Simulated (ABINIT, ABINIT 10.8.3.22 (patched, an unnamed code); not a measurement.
## BeSe (F-43m): G0W0 on several meshes in ABINIT

Aim: the GW shift of BeSe (F-43m) against the k mesh.

Calculated with ABINIT 10.8.3.22 (patched build); PBE and many-body steps on it, plane waves.

The database entry behind the starting cell differs from later determinations by our own check (about 1.3 % short), so it need not match the best structure at ambient conditions.

### 1. The structure

The structure is cubic, space group F-43m (No. 216). Conventional cell: a = 5.070 Å, b = 5.070 Å, c = 5.070 Å, α = 90.00°, β = 90.00°, γ = 90.00°. Nearest to Be lie 4 Se at 2.20 Å. Nearest to Se lie 4 Be at 2.20 Å. Farther neighbours and most contacts between anions are not listed.

The cell and positions come from the Crystallography Open Database and are kept as given unless a step says otherwise.

### 2. Empty states on the mesh, 4×4×4 mesh, 91 bands

This step: ABINIT 10.8.3.22 (patched build); DFT, PBE, plane waves, norm-conserving pseudopotentials.

The sums over transitions need many empty states on a uniform mesh; this step solves for them.

run.abi reads:

```
acell 3*1.0 Angstrom
rprim 
  -0.000000000000 2.535000000000 2.535000000000
  2.535000000000 0.000000000000 2.535000000000
  2.535000000000 2.535000000000 -0.000000000000
ntypat 2
znucl 4 34
natom 2
typat 1 2
xred 
  0.000000000000 0.000000000000 0.000000000000
  0.250000000000 0.250000000000 0.250000000000
pp_dirpath "pseudos"
pseudos "Be.upf, Se.upf"
ecut 39
ngkpt 4 4 4
nshiftk 1
shiftk 0 0 0
kptopt 1
chksymbreak 0
iscf -2
irdden 1
istwfk *1
nband 91
nbdbuf 8
tolwfr 1e-09
nstep 60
prtvol 0
indata_prefix "in"
outdata_prefix "out"
tmpdata_prefix "tmp"
```

Started as:

```console
$ abinit run.abi > log
```

Numbers of over 12 decimals in the logs are rounded to 6 here.

The log of the run:

```text
.Version 10.8.3.22 of ABINIT. v10.8.2 released Aug 2026.

 Symmetries : space group F-4 3 m (#216); Bravais cF (face-center cubic)
[... echo of the input left out ...]
== DATASET  1 ==================================================================
-   mpi_nproc: 1, omp_nthreads: -1 (-1 if OMP is not activated)

--- !DatasetInfo
iteration_state: {dtset: 1, }
dimensions: {natom: 2, nkpt: 8, mband: 91, nsppol: 1, nspinor: 1, nspden: 1, mpw: 2637, }
cutoff_energies: {ecut:  39.0, pawecutdg:  -1.0, }
[...]
3.40778    3.40778    3.43619    3.43619    3.43619    3.61448    3.61448    3.61765
   3.61765    3.61765    3.70967    3.70967    3.70967    3.82216    3.82365    3.82843
   3.82917    3.83013    3.84854
 prteigrs : prtvol=0 or 1, do not print more k-points.

== END DATASET(S) ==============================================================
================================================================================

 -outvars: echo values of variables after computation  --------
            nband          91
             nkpt           8
          spgroup         216
 [... the other variables as echoed above ...]

 Calculation completed.
```

Wall time 47 s (1 MPI rank of Arm Neoverse V1, shared host); peak memory 0.09 GiB.

Numbers from this step:

```
gap                                                           : 2.536 eV
k of the valence top                                          : 0, 0, 0
k of the conduction bottom                                    : 0.5, 0.5, 0
least direct gap                                              : 4.698 eV
k points computed                                             : 8
lowest point of the top converged band, above the valence top : 89.3829 eV
```

On this mesh the gap is 2.536 eV.

The density comes from a self-consistent run that is not shown.

### 3. Screening, 4×4×4 mesh, 40 bands, screening to 114.3 eV

The RPA dielectric matrix is built and inverted for each q.

This step: RPA screening on PBE, plane waves, norm-conserving pseudopotentials.

run.abi: that of step 2 with these lines changed.

```diff
@@ -20,10 +20,11 @@
 chksymbreak 0
-iscf -2
-irdden 1
 istwfk *1
-nband 91
-nbdbuf 8
-tolwfr 1e-09
-nstep 60
-prtvol 0
+occopt 1
+irdwfk 1
+optdriver 3
+nband 40
+ecuteps 4.2
+inclvkb 2
+awtr 1
+symchi 1
 indata_prefix "in"
```

Started as:

```console
$ abinit run.abi > log
```

The log of the run:

```text
.Version 10.8.3.22 of ABINIT. v10.8.2 released Aug 2026.

 Symmetries : space group F-4 3 m (#216); Bravais cF (face-center cubic)
[... echo of the input left out ...]
== DATASET  1 ==================================================================
-   mpi_nproc: 1, omp_nthreads: -1 (-1 if OMP is not activated)

--- !DatasetInfo
iteration_state: {dtset: 1, }
dimensions: {natom: 2, nkpt: 8, mband: 40, nsppol: 1, nspinor: 1, nspden: 1, mpw: 2637, }
cutoff_energies: {ecut:  39.0, pawecutdg:  -1.0, }
electrons: {nelect:   2.00000000E+01, charge:   0.00000000E+00, occopt:   1.00000000E+00, tsmear:   1.00000000E-02, }

 SCREENING: Calculation of the susceptibility and dielectric matrices

 Based on a program developped by R.W. Godby, V. Olevano, G. Onida, and L. Reining.
 Incorporated in ABINIT by V. Olevano, G.-M. Rignanese, and M. Torrent.
.Using double precision arithmetic ; gwpc =  8

[... cell and pseudopotentials left out ...]
--------------------------------------------------------------------------------

 ==== K-mesh for the wavefunctions ====
 Number of points in the irreducible wedge :     8
[... list of points left out ...]
 Together with 24 symmetry operations and time-reversal symmetry
 yields    64 points in the full Brillouin Zone.

 ==== Q-mesh for the screening function ====
 Number of points in the irreducible wedge :     8
[... list of points left out ...]
 Together with 24 symmetry operations and time-reversal symmetry
 yields    64 points in the full Brillouin Zone.

 setmesh: FFT mesh size selected  =    25x   25x   25
          total number of points  =        15625

 vcoul_init : cutoff-mode = AUXILIARY_FUNCTION
 q-points for optical limit:   1
     1)      0.000010    0.000020    0.000030

- screening: taking advantage of time-reversal symmetry
- Maximum band index for partially occupied states nbvw = 10
- Remaining bands to be divided among processors   nbcw = 30
- Number of bands treated by each node ~30

 Number of electrons calculated from density =   20.0000; Expected =   20.0000
 average of density, n =  0.090964
 r_s =    1.3794
 omega_plasma =   29.0931 [eV]

 calculating chi0 at frequencies [eV] :
  1    0.000000E+00    0.000000E+00
  2    0.000000E+00    2.909312E+01

--------------------------------------------------------------------------------
  q-point number  1        q = ( 0.000000, 0.000000, 0.000000) [r.l.u.]
--------------------------------------------------------------------------------
[... chi0 elements left out ...]
 For q-point:  0.000010 0.000020 0.000030
  dielectric constant =   6.8958
  dielectric constant without local fields =   7.8753

  Average fulfillment of the sum rule on Im[epsilon] for q-point    1 :     40.19  [%]
[... wings left out ...]
  q-point number  2        q = ( 0.250000, 0.000000, 0.000000) [r.l.u.]
--------------------------------------------------------------------------------
[... chi0 elements left out ...]
  Average fulfillment of the sum rule on Im[epsilon] for q-point    2 :     51.61  [%]

 [... 6 further q-points ...]
```

The job ended after 15 s (1 MPI rank; peak memory 0.16 GiB).

Numbers from this step:

```yaml
eps_infinity_with_local_fields_on_this_mesh_along_the_program_s_q_direction: 6.896
the_same_without_local_fields: 7.875
plasma_frequency: 29.09 eV
plane_waves_in_the_screening_matrix: 89
```

Local fields lower ε∞ by 12 %. On a Γ-centred mesh this coarse the value itself is usually too large, while a short band sum pulls it down.

### 4. 4×4×4

The self-energy is evaluated for the states that the input lists, and the levels follow from it, in one-shot runs by the linearised quasiparticle equation.

This step: G0W0 on PBE, plane waves, norm-conserving pseudopotentials.

run.abi: that of step 3 with these lines changed.

```diff
@@ -23,8 +23,17 @@
 irdwfk 1
-optdriver 3
+optdriver 4
 nband 40
+gwcalctyp 0
+ecutsigx 39
+symsigma 1
+nkptgw 2
+kptgw 
+  0.0000000000 0.0000000000 0.0000000000
+  0.5000000000 0.5000000000 0.0000000000
+bdgw 
+  8 14
+  9 12
 ecuteps 4.2
-inclvkb 2
-awtr 1
-symchi 1
+irdscr 1
+ppmodel 1
 indata_prefix "in"
```

Started as:

```console
$ abinit run.abi > log
```

The log of the run:

```text
.Version 10.8.3.22 of ABINIT. v10.8.2 released Aug 2026.

 Symmetries : space group F-4 3 m (#216); Bravais cF (face-center cubic)
[... echo of the input left out ...]
== DATASET  1 ==================================================================
-   mpi_nproc: 1, omp_nthreads: -1 (-1 if OMP is not activated)

--- !DatasetInfo
iteration_state: {dtset: 1, }
dimensions: {natom: 2, nkpt: 8, mband: 40, nsppol: 1, nspinor: 1, nspden: 1, mpw: 2637, }
cutoff_energies: {ecut:  39.0, pawecutdg:  -1.0, }
electrons: {nelect:   2.00000000E+01, charge:   0.00000000E+00, occopt:   1.00000000E+00, tsmear:   1.00000000E-02, }

 SIGMA: Calculation of the GW corrections

 Based on a program developped by R.W. Godby, V. Olevano, G. Onida, and L. Reining.
 Incorporated in ABINIT by V. Olevano, G.-M. Rignanese, and M. Torrent.
.Using double precision arithmetic ; gwpc =  8

[... cell and pseudopotentials left out ...]
--------------------------------------------------------------------------------

 ==== K-mesh for the wavefunctions ====
 Number of points in the irreducible wedge :     8
[... list of points left out ...]
 Together with 24 symmetry operations and time-reversal symmetry
 yields    64 points in the full Brillouin Zone.

 ==== Q-mesh for screening function ====
 Number of points in the irreducible wedge :     8
[... list of points left out ...]
 Together with 24 symmetry operations and time-reversal symmetry
 yields    64 points in the full Brillouin Zone.

 vcoul_init : cutoff-mode = AUXILIARY_FUNCTION
 q-points for optical limit:   1
     1)      0.000010    0.000020    0.000030
 setmesh: FFT mesh size selected  =    40x   40x   40
          total number of points  =        64000

 Number of electrons calculated from density =   20.0000; Expected =   20.0000
 average of density, n =  0.090964
 r_s =    1.3794
 omega_plasma =   29.0931 [eV]

 === KS Band Gaps ===
  >>>> For spin  1
   Minimum direct gap =   4.6980 [eV], located at k-point      :   0.0000  0.0000  0.0000
   Fundamental gap    =   2.5364 [eV], Top of valence bands at :   0.0000  0.0000  0.0000
                                       Bottom of conduction at :   0.5000  0.5000  0.0000
 SIGMA fundamental parameters:
 PLASMON POLE MODEL  1
 number of plane-waves for SigmaX                 2637
 number of plane-waves for SigmaC and W             89
 number of plane-waves for wavefunctions          2637
 number of bands                                    40
 number of independent spin polarizations            1
 number of spinorial components                      1
 number of k-points in IBZ                           8
 number of q-points in IBZ                           8
 number of symmetry operations                      24
 number of k-points in BZ                           64
 number of q-points in BZ                           64
 number of frequencies for dSigma/dE                 9
 frequency step for dSigma/dE [eV]                0.25
 number of omega for Sigma on real axis              0
 max omega for Sigma on real axis  [eV]           0.00
 zcut for avoiding poles [eV]                     0.10

 EPSILON^-1 parameters (SCR file):
 dimension of the eps^-1 matrix on file             89
 dimension of the eps^-1 matrix used                89
 number of plane-waves for wavefunctions          2637
 number of bands                                    40
 number of q-points in IBZ                           8
 number of frequencies                               2
 number of real frequencies                          1
 number of imag frequencies                          1

 matrix elements of self-energy operator (all in [eV])

 Perturbative Calculation

--- !SelfEnergy_ee
iteration_state: {dtset: 1, }
kpoint     : [   0.000,    0.000,    0.000, ]
spin       : 1
KS_gap     :    4.698
QP_gap     :    6.422
Delta_QP_KS:    1.724
data: !SigmaeeData |
     Band     E0 <VxcDFT>   SigX SigC(E0)      Z dSigC/dE  Sig(E)    E-E0       E
        8   4.095 -14.348 -18.023   2.201   0.813  -0.230 -15.546  -1.199   2.896
        9   4.095 -14.348 -18.023   2.201   0.813  -0.230 -15.546  -1.199   2.896
       10   4.095 -14.348 -18.023   2.201   0.813  -0.230 -15.546  -1.199   2.896
       11   8.793 -12.390  -7.761  -3.988   0.820  -0.219 -11.864   0.526   9.318
       12   9.119 -10.924  -5.780  -3.957   0.817  -0.224  -9.954   0.969  10.088
       13   9.119 -10.924  -5.780  -3.957   0.817  -0.224  -9.954   0.969  10.088
       14   9.119 -10.924  -5.780  -3.957   0.817  -0.224  -9.954   0.969  10.088

--- !SelfEnergy_ee
iteration_state: {dtset: 1, }
kpoint     : [   0.500,    0.500,    0.000, ]
spin       : 1
KS_gap     :    5.347
QP_gap     :    7.062
Delta_QP_KS:    1.715
data: !SigmaeeData |
     Band     E0 <VxcDFT>   SigX SigC(E0)      Z dSigC/dE  Sig(E)    E-E0       E
        9   1.285 -12.815 -17.053   2.689   0.799  -0.251 -14.053  -1.238   0.047
       10   1.285 -12.815 -17.053   2.689   0.799  -0.251 -14.053  -1.238   0.047
       11   6.631  -9.438  -5.262  -3.601   0.829  -0.206  -8.961   0.477   7.108
       12   8.295 -10.266  -5.601  -3.736   0.824  -0.213  -9.500   0.766   9.061

== END DATASET(S) ==============================================================
================================================================================

 -outvars: echo values of variables after computation  --------
           etotal      0.0000000000E+00
            nband          40
             nkpt           8
          spgroup         216
 [... the other variables as echoed above ...]

 Calculation completed.
```

It took 5.1 s on 1 MPI rank; peak memory 0.18 GiB.

This step gave:

```
G0W0 gap on the points computed              : 4.212 eV
starting gap on the mesh                     : 2.536 eV
k of the valence top                         : 0, 0, 0
k of the conduction bottom                   : 0.5, 0.5, 0
Z at the valence top                         : 0.813
Z at the conduction bottom                   : 0.829
least direct G0W0 gap on the computed points : 6.422 eV
```

The gap on the mesh goes from 2.54 eV to 4.21 eV, a correction of +1.68 eV.

### 5. Empty states on the mesh, 6×6×6 mesh, 44 bands

This step: DFT, PBE, plane waves, norm-conserving pseudopotentials.

run.abi: that of step 4 with these lines changed.

```diff
@@ -15,3 +15,3 @@
 ecut 39
-ngkpt 4 4 4
+ngkpt 6 6 6
 nshiftk 1
@@ -20,20 +20,10 @@
 chksymbreak 0
+iscf -2
+irdden 1
 istwfk *1
-occopt 1
-irdwfk 1
-optdriver 4
-nband 40
-gwcalctyp 0
-ecutsigx 39
-symsigma 1
-nkptgw 2
-kptgw 
-  0.0000000000 0.0000000000 0.0000000000
-  0.5000000000 0.5000000000 0.0000000000
-bdgw 
-  8 14
-  9 12
-ecuteps 4.2
-irdscr 1
-ppmodel 1
+nband 44
+nbdbuf 4
+tolwfr 1e-09
+nstep 60
+prtvol 0
 indata_prefix "in"
```

Started as:

```console
$ abinit run.abi > log
```

The log of the run:

```text
.Version 10.8.3.22 of ABINIT. v10.8.2 released Aug 2026.

 Symmetries : space group F-4 3 m (#216); Bravais cF (face-center cubic)
[... echo of the input left out ...]
== DATASET  1 ==================================================================
-   mpi_nproc: 1, omp_nthreads: -1 (-1 if OMP is not activated)

--- !DatasetInfo
iteration_state: {dtset: 1, }
dimensions: {natom: 2, nkpt: 16, mband: 44, nsppol: 1, nspinor: 1, nspden: 1, mpw: 2637, }
cutoff_energies: {ecut:  39.0, pawecutdg:  -1.0, }
[...]
1.37494    1.37494    1.37494    1.43915    1.43915    1.44220    1.44220    1.44220
   1.80450    1.84153    1.84153    1.84153    1.97036    1.97036    1.97036    2.01166
   2.01166    2.03946    2.03946    2.03947
 prteigrs : prtvol=0 or 1, do not print more k-points.

== END DATASET(S) ==============================================================
================================================================================

 -outvars: echo values of variables after computation  --------
            nband          44
             nkpt          16
          spgroup         216
 [... the other variables as echoed above ...]

 Calculation completed.
```

It took 36 s on 1 MPI rank; peak memory 0.08 GiB.

Numbers from this step:

```
gap                                                           : 2.536 eV
k of the valence top                                          : 0, 0, 0
k of the conduction bottom                                    : 0.5, 0.5, 0
least direct gap                                              : 4.698 eV
k points computed                                             : 16
lowest point of the top converged band, above the valence top : 44.79 eV
```

On this mesh the gap is 2.536 eV.

### 6. Screening, 6×6×6 mesh, 40 bands, screening to 114.3 eV

This step: RPA screening on PBE, plane waves, norm-conserving pseudopotentials.

run.abi: that of step 5 with these lines changed.

```diff
@@ -20,10 +20,11 @@
 chksymbreak 0
-iscf -2
-irdden 1
 istwfk *1
-nband 44
-nbdbuf 4
-tolwfr 1e-09
-nstep 60
-prtvol 0
+occopt 1
+irdwfk 1
+optdriver 3
+nband 40
+ecuteps 4.2
+inclvkb 2
+awtr 1
+symchi 1
 indata_prefix "in"
```

Started as:

```console
$ abinit run.abi > log
```

The log of the run:

```text
.Version 10.8.3.22 of ABINIT. v10.8.2 released Aug 2026.

 Symmetries : space group F-4 3 m (#216); Bravais cF (face-center cubic)
[... echo of the input left out ...]
== DATASET  1 ==================================================================
-   mpi_nproc: 1, omp_nthreads: -1 (-1 if OMP is not activated)

--- !DatasetInfo
iteration_state: {dtset: 1, }
dimensions: {natom: 2, nkpt: 16, mband: 40, nsppol: 1, nspinor: 1, nspden: 1, mpw: 2637, }
cutoff_energies: {ecut:  39.0, pawecutdg:  -1.0, }
electrons: {nelect:   2.00000000E+01, charge:   0.00000000E+00, occopt:   1.00000000E+00, tsmear:   1.00000000E-02, }

 SCREENING: Calculation of the susceptibility and dielectric matrices

 Based on a program developped by R.W. Godby, V. Olevano, G. Onida, and L. Reining.
 Incorporated in ABINIT by V. Olevano, G.-M. Rignanese, and M. Torrent.
.Using double precision arithmetic ; gwpc =  8

[... cell and pseudopotentials left out ...]
--------------------------------------------------------------------------------

 ==== K-mesh for the wavefunctions ====
 Number of points in the irreducible wedge :    16
[... list of points left out ...]
 Together with 24 symmetry operations and time-reversal symmetry
 yields   216 points in the full Brillouin Zone.

 ==== Q-mesh for the screening function ====
 Number of points in the irreducible wedge :    16
[... list of points left out ...]
 Together with 24 symmetry operations and time-reversal symmetry
 yields   216 points in the full Brillouin Zone.

 setmesh: FFT mesh size selected  =    25x   25x   25
          total number of points  =        15625

 vcoul_init : cutoff-mode = AUXILIARY_FUNCTION
 q-points for optical limit:   1
     1)      0.000010    0.000020    0.000030

- screening: taking advantage of time-reversal symmetry
- Maximum band index for partially occupied states nbvw = 10
- Remaining bands to be divided among processors   nbcw = 30
- Number of bands treated by each node ~30

 Number of electrons calculated from density =   20.0000; Expected =   20.0000
 average of density, n =  0.090964
 r_s =    1.3794
 omega_plasma =   29.0931 [eV]

 calculating chi0 at frequencies [eV] :
  1    0.000000E+00    0.000000E+00
  2    0.000000E+00    2.909312E+01

--------------------------------------------------------------------------------
  q-point number  1        q = ( 0.000000, 0.000000, 0.000000) [r.l.u.]
--------------------------------------------------------------------------------
[... chi0 elements left out ...]
 For q-point:  0.000010 0.000020 0.000030
  dielectric constant =   5.8546
  dielectric constant without local fields =   6.7280

  Average fulfillment of the sum rule on Im[epsilon] for q-point    1 :     40.28  [%]
[... wings left out ...]
  q-point number  2        q = ( 0.166667, 0.000000, 0.000000) [r.l.u.]
--------------------------------------------------------------------------------
[... chi0 elements left out ...]
  Average fulfillment of the sum rule on Im[epsilon] for q-point    2 :     54.27  [%]

 [... 14 further q-points ...]
```

The job ended after 92 s (1 MPI rank; peak memory 0.25 GiB).

Numbers from this step:

| Item | Value |
| --- | --- |
| ε∞ with local fields, on this mesh, along the program's q direction | 5.855 |
| the same without local fields | 6.728 |
| plasma frequency | 29.09 eV |
| plane waves in the screening matrix | 89 |

(Continued in part 2 of 2.)

[Paths, hosts, dates, memory and timing lines, banners, echoed tables and standing remarks are left out of the program output.]

[Logs are printed without paths, hosts, clocks, repeated set-up lines and the standing remarks that a program may print on its own settings, such as how far it seeks lower states.]

[Runs of the session that timed out or met a known fault of the program may be left out.]

[Hosts, paths, dates, database ids (printed as entryN), source tags and the programs' standing remarks are cut or masked in the printed files.]

[G0W0 gaps are taken among the corrected bands and points alone; a level outside them can change the order at an edge.]

[Where the unnamed code stands beside ABINIT at settings called matched, ABINIT's density can come from a denser mesh and the files from another edition; pairs whose starting gaps differed by over 0.03 eV were left out, so agreement reads better than it is.]
